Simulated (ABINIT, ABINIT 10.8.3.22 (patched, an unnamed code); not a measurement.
# A GW run on CaO (Fm-3m) in ABINIT, with inputs changed

Aim: change inputs of a GW run on CaO (Fm-3m) and see what moves.

Main program and level: ABINIT 10.8.3.22 (patched build); PBE and many-body steps on it, plane waves.

Report form: the programs' logs are mostly left out.

### 1. The structure

The structure is cubic, space group Fm-3m (No. 225). The conventional cell has a = 4.807 Å, b = 4.807 Å, c = 4.807 Å, α = 90.00°, β = 90.00°, γ = 90.00°. Nearest to Ca lie 6 O at 2.40 Å. Nearest to O lie 6 Ca at 2.40 Å. Farther neighbours and most contacts between anions are not listed.

The cell and positions are those that the Materials Project relaxed with its own functionals (PBE, PBE+U or r2SCAN), kept fixed.

### 2. Screening, 4×4×4 mesh, 41 bands, screening to 141.5 eV

This step: ABINIT 10.8.3.22 (patched build); RPA screening on PBE, plane waves, norm-conserving pseudopotentials.

The RPA dielectric matrix is built and inverted for each q.

Input file run.abi:

```
acell 3*1.0 Angstrom
rprim 
  -0.000000000000 2.403555696000 2.403555696000
  2.403555696000 -0.000000000000 2.403555696000
  2.403555696000 2.403555696000 -0.000000000000
ntypat 2
znucl 20 8
natom 2
typat 1 2
xred 
  0.000000000000 0.000000000000 0.000000000000
  0.500000000000 0.500000000000 0.500000000000
pp_dirpath "pseudos"
pseudos "Ca.upf, O.upf"
ecut 36
ngkpt 4 4 4
nshiftk 1
shiftk 0 0 0
kptopt 1
chksymbreak 0
istwfk *1
occopt 1
irdwfk 1
optdriver 3
nband 41
ecuteps 5.2
inclvkb 2
awtr 1
symchi 1
indata_prefix "in"
outdata_prefix "out"
tmpdata_prefix "tmp"
```

On the command line:

```
abinit run.abi > log
```

Elapsed: 12 s, on 1 MPI rank of Arm Neoverse V1, shared host; peak memory 0.14 GiB.

This step gave:

| Property | Result |
| --- | --- |
| ε∞ with local fields, on this mesh, along the program's q direction | 3.677 |
| the same without local fields | 4.028 |
| plasma frequency | 28.19 eV |
| plane waves in the screening matrix | 113 |

Local fields lower ε∞ by 9 %. On a Γ-centred mesh this coarse the value itself is usually too large, while a short band sum pulls it down.

### 3. Base

The self-energy is evaluated for the states that the input lists, and the levels follow from it, in one-shot runs by the linearised quasiparticle equation.

This step: G0W0 on PBE, plane waves, norm-conserving pseudopotentials.

run.abi: that of step 2 with these lines changed.

```diff
@@ -23,8 +23,17 @@
 irdwfk 1
-optdriver 3
+optdriver 4
 nband 41
+gwcalctyp 0
+ecutsigx 36
+symsigma 1
+nkptgw 2
+kptgw 
+  0.0000000000 0.0000000000 0.0000000000
+  0.5000000000 0.5000000000 0.0000000000
+bdgw 
+  6 12
+  7 10
 ecuteps 5.2
-inclvkb 2
-awtr 1
-symchi 1
+irdscr 1
+ppmodel 1
 indata_prefix "in"
```

On the command line:

```
abinit run.abi > log
```

Wall time 5.8 s (1 MPI rank); peak memory 0.15 GiB.

This step gave:

```
G0W0 gap on the points computed              : 5.718 eV
starting gap on the mesh                     : 3.662 eV
k of the valence top                         : 0, 0, 0
k of the conduction bottom                   : 0.5, 0.5, 0
Z at the valence top                         : 0.789
Z at the conduction bottom                   : 0.852
least direct G0W0 gap on the computed points : 6.046 eV
```

The gap on the mesh goes from 3.66 eV to 5.72 eV, a correction of +2.06 eV.

### 4. Exchange cutoff

run.abi: that of step 3 with these lines changed.

```diff
@@ -26,3 +26,3 @@
 gwcalctyp 0
-ecutsigx 36
+ecutsigx 5.4
 symsigma 1
```

On the command line:

```
abinit run.abi > log
```

Wall time 5.3 s (1 MPI rank); peak memory 0.15 GiB.

Numbers from this step:

* G0W0 gap on the points computed: 5.031 eV
* starting gap on the mesh: 3.662 eV
* k of the valence top: 0, 0, 0
* k of the conduction bottom: 0.5, 0.5, 0
* Z at the valence top: 0.789
* Z at the conduction bottom: 0.852
* least direct G0W0 gap on the computed points: 5.35 eV

### 5. Screening cutoff above the file's

run.abi: that of step 4 with these lines changed.

```diff
@@ -26,3 +26,3 @@
 gwcalctyp 0
-ecutsigx 5.4
+ecutsigx 36
 symsigma 1
@@ -35,3 +35,3 @@
   7 10
-ecuteps 5.2
+ecuteps 20.8
 irdscr 1
```

On the command line:

```
abinit run.abi > log
```

The job ended after 5.8 s (1 MPI rank; peak memory 0.15 GiB).

The run ended normally, though the input holds a fault or crude settings.

The fault put into this input: screening cutoff above the file's. It printed a gap of 5.72 eV, the value of the sound run: the program fell back on what its files hold, so an unchanged gap is no proof of convergence.

### 6. The runs together

Times are wall times on 1 MPI rank of Arm Neoverse V1, shared host, good to a factor of about two. A run's time includes the screening step that it read.

| run | mesh | bands | screening cutoff (eV) | DFT gap (eV) | gap on the mesh (eV) | direct (eV) | ε∞ used | time |
| --- | --- | --- | --- | --- | --- | --- | --- | --- |
| base | 4×4×4 | 41 | 141.5 | 3.662 | 5.718 | 6.046 | 3.68 | 18 s |
| exchange cutoff | 4×4×4 | 41 | 141.5 | 3.662 | 5.031 | 5.350 | 3.68 | 18 s |

### 7. Outcome

| Quantity | Value |
| --- | --- |
| base | 5.718 eV |
| exchange cutoff | 5.031 eV |
| known limits | not at the basis limit; coarse k mesh |

What this shows: Exchange cutoff: −0.687 eV against base (keys changed: ecutsigx). Bands and cutoff are finite, so the gap is not at the basis limit. The miss can reach some tenths of an eV and take either sign; the mesh is an error of its own. In the G0W0 runs levels were corrected at 2 k points alone, so a gap called «on the mesh» is the least over those, and an edge elsewhere would be missed. The 4×4×4 mesh is coarse for this cell, which bears on the long-range parts of exchange and screening.

[Paths, hosts, dates, memory and timing lines, banners, echoed tables and standing remarks are left out of the program output.]

[Logs are printed without paths, hosts, clocks, repeated set-up lines and the standing remarks that a program may print on its own settings, such as how far it seeks lower states.]

[Runs of the session that timed out or met a known fault of the program may be left out.]

[Hosts, paths, dates, database ids (printed as entryN), source tags and the programs' standing remarks are cut or masked in the printed files.]

[G0W0 gaps are taken among the corrected bands and points alone; a level outside them can change the order at an edge.]

[Where the unnamed code stands beside ABINIT at settings called matched, ABINIT's density can come from a denser mesh and the files from another edition; pairs whose starting gaps differed by over 0.03 eV were left out, so agreement reads better than it is.]
